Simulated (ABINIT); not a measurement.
# Selenium (P3_121, 3 atoms a cell): G0W0 with and without spin-orbit coupling

Aim: spinor G0W0 for Selenium (P3_121, 3 atoms a cell) beside the scalar-relativistic result.

Program: ABINIT 10.8.3. Level of theory: PBE and many-body steps on it, plane waves. Results are calculated unless marked as measured.

**The experiments to reproduce.**

- Gap 1.68 eV: quasiparticle gap from dI/dV; STS; 78 K; film (ultrathin trigonal Se film on Te film) (“Selenium / Tellurium Two-Dimensional Structures: from Isovalent Se Dopants in Te to Atomically Thin Se Films”, 2023, arxiv:2307.02723).

- Gap 1.95 ± 0.04 eV: optical gap from Tauc plot, consistent with EQE derivative; UV-vis absorption; film (evaporated film annealed at 200 C for 2 min) (“Ultrathin high band gap solar cells with improved efficiencies from the world’s oldest photovoltaic material”, 2017, pmc:5613033).

## (1) The starting structure

The structure is trigonal, space group P3_121 (No. 152). Conventional cell: a = 4.366 Å, b = 4.366 Å, c = 4.954 Å, α = 90.00°, β = 90.00°, γ = 120.00°. Nearest to Se lie 2 Se at 2.37 Å.

Structure file:

```cif
data_structure
_symmetry_space_group_name_H-M 'P3_121'
_symmetry_Int_Tables_number 152
_cell_length_a 4.3662
_cell_length_b 4.3662
_cell_length_c 4.9536
_cell_angle_alpha 90.000
_cell_angle_beta 90.000
_cell_angle_gamma 120.000
_cell_volume 81.78
loop_
_atom_site_label
_atom_site_type_symbol
_atom_site_symmetry_multiplicity
_atom_site_Wyckoff_symbol
_atom_site_fract_x
_atom_site_fract_y
_atom_site_fract_z
_atom_site_occupancy
Se1 Se 3 a 0.22540 0.00000 0.33333 1
```

The cell and positions come from the Crystallography Open Database and are kept as given unless a step says otherwise.

## (2) Empty states on the mesh, 3×3×2 mesh, 100 bands

This step: ABINIT 10.8.3; DFT, PBE, plane waves, norm-conserving pseudopotentials.

The sums over transitions need many empty states on a uniform mesh; this step solves for them.

run.abi

```
acell 3*1.0 Angstrom
rprim 
  4.366199999998 0.000000000000 0.000000000000
  -2.183099999999 3.781240118002 0.000000000000
  0.000000000000 0.000000000000 4.953600000000
ntypat 1
znucl 34
natom 3
typat 1 1 1
xred 
  0.225400000000 0.000000000000 0.333333333333
  0.000000000000 0.225400000000 0.666666666667
  0.774600000000 0.774600000000 -0.000000000000
pp_dirpath "pseudos"
pseudos "Se.upf"
ecut 48
ngkpt 3 3 2
nshiftk 1
shiftk 0 0 0
kptopt 1
chksymbreak 0
iscf -2
irdden 1
istwfk *1
nband 100
nbdbuf 8
tolwfr 1e-09
nstep 60
prtvol 0
indata_prefix "in"
outdata_prefix "out"
tmpdata_prefix "tmp"
```

On the command line:

```bash
$ OMP_NUM_THREADS=1 mpirun -n 6 abinit run.abi > log
```

Numbers of over 12 decimals in the logs are rounded to 6 here.

The log of the run:

```text
.Version 10.8.3 of ABINIT. v10.8.2 released Aug 2026.

 Symmetries : space group P3_1 2 1 (#152); Bravais hP (primitive hexag.)
[... echo of the input left out ...]
== DATASET  1 ==================================================================
-   mpi_nproc: 6, omp_nthreads: 1 (-1 if OMP is not activated)

--- !DatasetInfo
iteration_state: {dtset: 1, }
dimensions: {natom: 3, nkpt: 6, mband: 100, nsppol: 1, nspinor: 1, nspden: 1, mpw: 8799, }
cutoff_energies: {ecut:  48.0, pawecutdg:  -1.0, }
[...]
1.40807    1.40807    1.42275    1.44566    1.45488    1.45488    1.47136    1.48979
   1.48979    1.57746    1.57746    1.58311    1.58644    1.62610    1.62611    1.64383
   1.66093    1.66093    1.71069    1.74371
 prteigrs : prtvol=0 or 1, do not print more k-points.

== END DATASET(S) ==============================================================
================================================================================

 -outvars: echo values of variables after computation  --------
            nband         100
             nkpt           6
          spgroup         152
 [... the other variables as echoed above ...]

 Calculation completed.
```

It took 38 s on 6 MPI ranks of Arm Neoverse N1, shared host; peak memory 0.57 GiB; 3.8 min of CPU time.

Numbers from this step:

```
gap                                                           : 1.261 eV
k of the valence top                                          : 0.3333, 0.3333, 0.5
k of the conduction bottom                                    : 0.3333, 0.3333, 0.5
least direct gap                                              : 1.261 eV
k points computed                                             : 6
lowest point of the top converged band, above the valence top : 37.47 eV
```

On this mesh the gap is 1.261 eV.

The density comes from a self-consistent run that is not shown.

## (3) Screening, 3×3×2 mesh, 92 bands, screening to 98 eV

The RPA dielectric matrix is built and inverted for each q.

This step: RPA screening on PBE, plane waves, norm-conserving pseudopotentials.

Edit run.abi of step 2 so:

```diff
@@ -21,10 +21,11 @@
 chksymbreak 0
-iscf -2
-irdden 1
 istwfk *1
-nband 100
-nbdbuf 8
-tolwfr 1e-09
-nstep 60
-prtvol 0
+occopt 1
+irdwfk 1
+optdriver 3
+nband 92
+ecuteps 3.6
+inclvkb 0
+awtr 1
+symchi 1
 indata_prefix "in"
```

On the command line:

```bash
$ OMP_NUM_THREADS=1 mpirun -n 8 abinit run.abi > log
```

The log of the run:

```text
.Version 10.8.3 of ABINIT. v10.8.2 released Aug 2026.

 Symmetries : space group P3_1 2 1 (#152); Bravais hP (primitive hexag.)
[... echo of the input left out ...]
== DATASET  1 ==================================================================
-   mpi_nproc: 8, omp_nthreads: 1 (-1 if OMP is not activated)

--- !DatasetInfo
iteration_state: {dtset: 1, }
dimensions: {natom: 3, nkpt: 6, mband: 92, nsppol: 1, nspinor: 1, nspden: 1, mpw: 8799, }
cutoff_energies: {ecut:  48.0, pawecutdg:  -1.0, }
electrons: {nelect:   7.20000000E+01, charge:   0.00000000E+00, occopt:   1.00000000E+00, tsmear:   1.00000000E-02, }

 SCREENING: Calculation of the susceptibility and dielectric matrices

 Based on a program developped by R.W. Godby, V. Olevano, G. Onida, and L. Reining.
 Incorporated in ABINIT by V. Olevano, G.-M. Rignanese, and M. Torrent.
.Using double precision arithmetic ; gwpc =  8

[... cell and pseudopotentials left out ...]
--------------------------------------------------------------------------------

 ==== K-mesh for the wavefunctions ====
 Number of points in the irreducible wedge :     6
[... list of points left out ...]
 Together with  6 symmetry operations and time-reversal symmetry
 yields    18 points in the full Brillouin Zone.

 ==== Q-mesh for the screening function ====
 Number of points in the irreducible wedge :     6
[... list of points left out ...]
 Together with  6 symmetry operations and time-reversal symmetry
 yields    18 points in the full Brillouin Zone.

 setmesh: FFT mesh size selected  =    36x   36x   45
          total number of points  =        58320

 vcoul_init : cutoff-mode = AUXILIARY_FUNCTION
 q-points for optical limit:   1
     1)      0.000010    0.000020    0.000030

- screening: taking advantage of time-reversal symmetry
- Maximum band index for partially occupied states nbvw = 36
- Remaining bands to be divided among processors   nbcw = 56
- Number of bands treated by each node ~7

 Number of electrons calculated from density =   72.0000; Expected =   72.0000
 average of density, n =  0.130460
 r_s =    1.2231
 omega_plasma =   34.8413 [eV]

 calculating chi0 at frequencies [eV] :
  1    0.000000E+00    0.000000E+00
  2    0.000000E+00    3.484128E+01

--------------------------------------------------------------------------------
  q-point number  1        q = ( 0.000000, 0.000000, 0.000000) [r.l.u.]
--------------------------------------------------------------------------------
[... chi0 elements left out ...]
 For q-point:  0.000010 0.000020 0.000030
  dielectric constant =  19.3417
  dielectric constant without local fields =  22.0976

  Average fulfillment of the sum rule on Im[epsilon] for q-point    1 :     23.20  [%]
[... wings left out ...]
  q-point number  2        q = ( 0.333333, 0.000000, 0.000000) [r.l.u.]
--------------------------------------------------------------------------------
[... chi0 elements left out ...]
  Average fulfillment of the sum rule on Im[epsilon] for q-point    2 :     26.20  [%]

 [... 4 further q-points ...]
```

Elapsed: 32 s, on 8 MPI ranks; peak memory 2.7 GiB; 4.2 min of CPU time.

This step gave:

| Item | Value |
| --- | --- |
| ε∞ with local fields, on this mesh, along the program's q direction | 19.34 |
| the same without local fields | 22.10 |
| plasma frequency | 34.84 eV |
| plane waves in the screening matrix | 175 |

Local fields lower ε∞ by 12 %. On a Γ-centred mesh this coarse the value itself is usually too large, while a short band sum pulls it down.

## (4) Scalar-relativistic

The self-energy is evaluated for the states that the input lists, and the levels follow from it, in one-shot runs by the linearised quasiparticle equation.

This step: G0W0 on PBE, plane waves, norm-conserving pseudopotentials.

Edit run.abi of step 3 so:

```diff
@@ -24,8 +24,17 @@
 irdwfk 1
-optdriver 3
+optdriver 4
 nband 92
+gwcalctyp 0
+ecutsigx 48
+symsigma 1
+nkptgw 2
+kptgw 
+  0.3333333333 0.3333333333 0.5000000000
+  0.0000000000 0.0000000000 0.0000000000
+bdgw 
+  35 39
+  34 38
 ecuteps 3.6
-inclvkb 0
-awtr 1
-symchi 1
+irdscr 1
+ppmodel 1
 indata_prefix "in"
```

The log of the run:

```text
.Version 10.8.3 of ABINIT. v10.8.2 released Aug 2026.

 Symmetries : space group P3_1 2 1 (#152); Bravais hP (primitive hexag.)
[... echo of the input left out ...]
== DATASET  1 ==================================================================
-   mpi_nproc: 8, omp_nthreads: 1 (-1 if OMP is not activated)

--- !DatasetInfo
iteration_state: {dtset: 1, }
dimensions: {natom: 3, nkpt: 6, mband: 92, nsppol: 1, nspinor: 1, nspden: 1, mpw: 8799, }
cutoff_energies: {ecut:  48.0, pawecutdg:  -1.0, }
electrons: {nelect:   7.20000000E+01, charge:   0.00000000E+00, occopt:   1.00000000E+00, tsmear:   1.00000000E-02, }

 SIGMA: Calculation of the GW corrections

 Based on a program developped by R.W. Godby, V. Olevano, G. Onida, and L. Reining.
 Incorporated in ABINIT by V. Olevano, G.-M. Rignanese, and M. Torrent.
.Using double precision arithmetic ; gwpc =  8

[... cell and pseudopotentials left out ...]
--------------------------------------------------------------------------------

 ==== K-mesh for the wavefunctions ====
 Number of points in the irreducible wedge :     6
[... list of points left out ...]
 Together with  6 symmetry operations and time-reversal symmetry
 yields    18 points in the full Brillouin Zone.

 ==== Q-mesh for screening function ====
 Number of points in the irreducible wedge :     6
[... list of points left out ...]
 Together with  6 symmetry operations and time-reversal symmetry
 yields    18 points in the full Brillouin Zone.

 vcoul_init : cutoff-mode = AUXILIARY_FUNCTION
 q-points for optical limit:   1
     1)      0.000010    0.000020    0.000030
 setmesh: FFT mesh size selected  =    45x   45x   60
          total number of points  =       121500

 Number of electrons calculated from density =   72.0000; Expected =   72.0000
 average of density, n =  0.130460
 r_s =    1.2231
 omega_plasma =   34.8413 [eV]

 === KS Band Gaps ===
  >>>> For spin  1
   Minimum direct gap =   1.2613 [eV], located at k-point      :   0.3333  0.3333  0.5000
   Fundamental gap    =   1.2613 [eV], Top of valence bands at :   0.3333  0.3333  0.5000
                                       Bottom of conduction at :   0.3333  0.3333  0.5000
 SIGMA fundamental parameters:
 PLASMON POLE MODEL  1
 number of plane-waves for SigmaX                 8795
 number of plane-waves for SigmaC and W            175
 number of plane-waves for wavefunctions          8795
 number of bands                                    92
 number of independent spin polarizations            1
 number of spinorial components                      1
 number of k-points in IBZ                           6
 number of q-points in IBZ                           6
 number of symmetry operations                       6
 number of k-points in BZ                           18
 number of q-points in BZ                           18
 number of frequencies for dSigma/dE                 9
 frequency step for dSigma/dE [eV]                0.25
 number of omega for Sigma on real axis              0
 max omega for Sigma on real axis  [eV]           0.00
 zcut for avoiding poles [eV]                     0.10

 EPSILON^-1 parameters (SCR file):
 dimension of the eps^-1 matrix on file            175
 dimension of the eps^-1 matrix used               175
 number of plane-waves for wavefunctions          8795
 number of bands                                    92
 number of q-points in IBZ                           6
 number of frequencies                               2
 number of real frequencies                          1
 number of imag frequencies                          1

 matrix elements of self-energy operator (all in [eV])

 Perturbative Calculation

--- !SelfEnergy_ee
iteration_state: {dtset: 1, }
kpoint     : [   0.333,    0.333,    0.500, ]
spin       : 1
KS_gap     :    1.261
QP_gap     :    1.884
Delta_QP_KS:    0.623
data: !SigmaeeData |
     Band     E0 <VxcDFT>   SigX SigC(E0)      Z dSigC/dE  Sig(E)    E-E0       E
       35   4.066 -14.648 -16.592   2.105   0.789  -0.268 -14.521   0.127   4.193
       36   4.066 -14.648 -16.592   2.105   0.789  -0.268 -14.521   0.127   4.193
       37   5.327 -14.106  -9.981  -3.179   0.793  -0.260 -13.356   0.750   6.077
       38   7.003 -14.217  -9.622  -3.485   0.790  -0.266 -13.340   0.877   7.880
       39   7.003 -14.217  -9.622  -3.485   0.790  -0.266 -13.340   0.877   7.880

--- !SelfEnergy_ee
iteration_state: {dtset: 1, }
kpoint     : [   0.000,    0.000,    0.000, ]
spin       : 1
KS_gap     :    2.305
QP_gap     :    3.098
Delta_QP_KS:    0.793
data: !SigmaeeData |
     Band     E0 <VxcDFT>   SigX SigC(E0)      Z dSigC/dE  Sig(E)    E-E0       E
       34   2.240 -13.220 -16.290   2.922   0.775  -0.291 -13.335  -0.115   2.125
       35   2.240 -13.220 -16.290   2.922   0.775  -0.291 -13.335  -0.115   2.125
       36   3.873 -14.182 -16.767   2.611   0.783  -0.277 -14.162   0.020   3.893
       37   6.177 -14.122  -9.739  -3.355   0.791  -0.264 -13.309   0.813   6.991
       38   6.177 -14.122  -9.739  -3.355   0.791  -0.264 -13.309   0.813   6.991

== END DATASET(S) ==============================================================
================================================================================

 -outvars: echo values of variables after computation  --------
           etotal      0.0000000000E+00
            nband          92
             nkpt           6
          spgroup         152
 [... the other variables as echoed above ...]

 Calculation completed.
```

Run time: 8.1 s. Hardware: 8 MPI ranks; peak memory 1.4 GiB; 64 s of CPU time.

Numbers from this step:

- G0W0 gap on the points computed: 1.884 eV
- starting gap on the mesh: 1.261 eV
- k of the valence top: 0.3333, 0.3333, 0.5
- k of the conduction bottom: 0.3333, 0.3333, 0.5
- Z at the valence top: 0.789
- Z at the conduction bottom: 0.793
- least direct G0W0 gap on the computed points: 1.884 eV

The gap on the mesh goes from 1.26 eV to 1.88 eV, a correction of +0.62 eV.

## (5) Empty states on the mesh, 3×3×2 mesh, 202 bands

This step: DFT, PBE with spin-orbit coupling, plane waves, norm-conserving pseudopotentials.

Edit run.abi of step 4 so:

```diff
@@ -16,2 +16,3 @@
 ecut 48
+nspinor 2
 ngkpt 3 3 2
@@ -21,20 +22,10 @@
 chksymbreak 0
+iscf -2
+irdden 1
 istwfk *1
-occopt 1
-irdwfk 1
-optdriver 4
-nband 92
-gwcalctyp 0
-ecutsigx 48
-symsigma 1
-nkptgw 2
-kptgw 
-  0.3333333333 0.3333333333 0.5000000000
-  0.0000000000 0.0000000000 0.0000000000
-bdgw 
-  35 39
-  34 38
-ecuteps 3.6
-irdscr 1
-ppmodel 1
+nband 202
+nbdbuf 18
+tolwfr 1e-09
+nstep 60
+prtvol 0
 indata_prefix "in"
```

On the command line:

```bash
$ OMP_NUM_THREADS=1 mpirun -n 6 abinit run.abi > log
```

The log of the run:

```text
.Version 10.8.3 of ABINIT. v10.8.2 released Aug 2026.

 Symmetries : space group P3_1 2 1 (#152); Bravais hP (primitive hexag.)
[... echo of the input left out ...]
== DATASET  1 ==================================================================
-   mpi_nproc: 6, omp_nthreads: 1 (-1 if OMP is not activated)

--- !DatasetInfo
iteration_state: {dtset: 1, }
dimensions: {natom: 3, nkpt: 6, mband: 202, nsppol: 1, nspinor: 2, nspden: 1, mpw: 8799, }
cutoff_energies: {ecut:  48.0, pawecutdg:  -1.0, }
[...]
1.58654    1.58654    1.62600    1.62600    1.62626    1.62626    1.64389    1.64389
   1.66093    1.66093    1.66098    1.66098    1.71081    1.71081    1.74367    1.74382
   1.79906    1.80385
 prteigrs : prtvol=0 or 1, do not print more k-points.

== END DATASET(S) ==============================================================
================================================================================

 -outvars: echo values of variables after computation  --------
            nband         202
             nkpt           6
          spgroup         152
 [... the other variables as echoed above ...]

 Calculation completed.
```

Wall time 4.9 min (6 MPI ranks); peak memory 0.87 GiB; 29 min of CPU time.

This step gave:

- gap: 1.137 eV
- k of the valence top: 0.3333, 0.3333, 0.5
- k of the conduction bottom: 0.3333, 0.3333, 0.5
- least direct gap: 1.137 eV
- k points computed: 6
- lowest point of the top converged band, above the valence top: 37.35 eV

On this mesh the gap is 1.137 eV.

The density comes from a self-consistent run that is not shown, made with spin-orbit coupling and fully relativistic files.

## (6) Screening, 3×3×2 mesh, 184 bands, screening to 98 eV

This step: RPA screening on PBE with spin-orbit coupling, plane waves, norm-conserving pseudopotentials.

Edit run.abi of step 5 so:

```diff
@@ -22,10 +22,11 @@
 chksymbreak 0
-iscf -2
-irdden 1
 istwfk *1
-nband 202
-nbdbuf 18
-tolwfr 1e-09
-nstep 60
-prtvol 0
+occopt 1
+irdwfk 1
+optdriver 3
+nband 184
+ecuteps 3.6
+inclvkb 0
+awtr 1
+symchi 1
 indata_prefix "in"
```

On the command line:

```bash
$ OMP_NUM_THREADS=1 mpirun -n 8 abinit run.abi > log
```

The log of the run:

```text
.Version 10.8.3 of ABINIT. v10.8.2 released Aug 2026.

 Symmetries : space group P3_1 2 1 (#152); Bravais hP (primitive hexag.)
[... echo of the input left out ...]
== DATASET  1 ==================================================================
-   mpi_nproc: 8, omp_nthreads: 1 (-1 if OMP is not activated)

--- !DatasetInfo
iteration_state: {dtset: 1, }
dimensions: {natom: 3, nkpt: 6, mband: 184, nsppol: 1, nspinor: 2, nspden: 1, mpw: 8799, }
cutoff_energies: {ecut:  48.0, pawecutdg:  -1.0, }
electrons: {nelect:   7.20000000E+01, charge:   0.00000000E+00, occopt:   1.00000000E+00, tsmear:   1.00000000E-02, }

 SCREENING: Calculation of the susceptibility and dielectric matrices

 Based on a program developped by R.W. Godby, V. Olevano, G. Onida, and L. Reining.
 Incorporated in ABINIT by V. Olevano, G.-M. Rignanese, and M. Torrent.
.Using double precision arithmetic ; gwpc =  8

[... cell and pseudopotentials left out ...]
--------------------------------------------------------------------------------

 ==== K-mesh for the wavefunctions ====
 Number of points in the irreducible wedge :     6
[... list of points left out ...]
 Together with  6 symmetry operations and time-reversal symmetry
 yields    18 points in the full Brillouin Zone.

 ==== Q-mesh for the screening function ====
 Number of points in the irreducible wedge :     6
[... list of points left out ...]
 Together with  6 symmetry operations and time-reversal symmetry
 yields    18 points in the full Brillouin Zone.

 setmesh: FFT mesh size selected  =    36x   36x   45
          total number of points  =        58320

 vcoul_init : cutoff-mode = AUXILIARY_FUNCTION
 q-points for optical limit:   1
     1)      0.000010    0.000020    0.000030

- screening: taking advantage of time-reversal symmetry
- Maximum band index for partially occupied states nbvw = 72
- Remaining bands to be divided among processors   nbcw = 112
- Number of bands treated by each node ~14

 Number of electrons calculated from density =   72.0000; Expected =   72.0000
 average of density, n =  0.130460
 r_s =    1.2231
 omega_plasma =   34.8413 [eV]

 calculating chi0 at frequencies [eV] :
  1    0.000000E+00    0.000000E+00
  2    0.000000E+00    3.484128E+01

--------------------------------------------------------------------------------
  q-point number  1        q = ( 0.000000, 0.000000, 0.000000) [r.l.u.]
--------------------------------------------------------------------------------
[... chi0 elements left out ...]
 For q-point:  0.000010 0.000020 0.000030
  dielectric constant =  19.9619
  dielectric constant without local fields =  22.7488

  Average fulfillment of the sum rule on Im[epsilon] for q-point    1 :     23.20  [%]
[... wings left out ...]
  q-point number  2        q = ( 0.333333, 0.000000, 0.000000) [r.l.u.]
--------------------------------------------------------------------------------
[... chi0 elements left out ...]
  Average fulfillment of the sum rule on Im[epsilon] for q-point    2 :     26.25  [%]

 [... 4 further q-points ...]
```

Elapsed: 6.2 min, on 8 MPI ranks; peak memory 8.9 GiB.

Numbers from this step:

- ε∞ with local fields, on this mesh, along the program's q direction: 19.96
- the same without local fields: 22.75
- plasma frequency: 34.84 eV
- plane waves in the screening matrix: 175

(Continued in part 2 of 2.)

[Paths, hosts, dates, memory and timing lines, banners, echoed tables and standing remarks are left out of the program output.]

[Logs are printed without paths, hosts, clocks, repeated set-up lines and the standing remarks that a program may print on its own settings, such as how far it seeks lower states.]

[Runs of the session that timed out or met a known fault of the program may be left out.]

[Hosts, paths, dates, database ids (printed as entryN), source tags and the programs' standing remarks are cut or masked in the printed files.]

[G0W0 gaps are taken among the corrected bands and points alone; a level outside them can change the order at an edge.]

[Where the unnamed code stands beside ABINIT at settings called matched, ABINIT's density can come from a denser mesh and the files from another edition; pairs whose starting gaps differed by over 0.03 eV were left out, so agreement reads better than it is.]
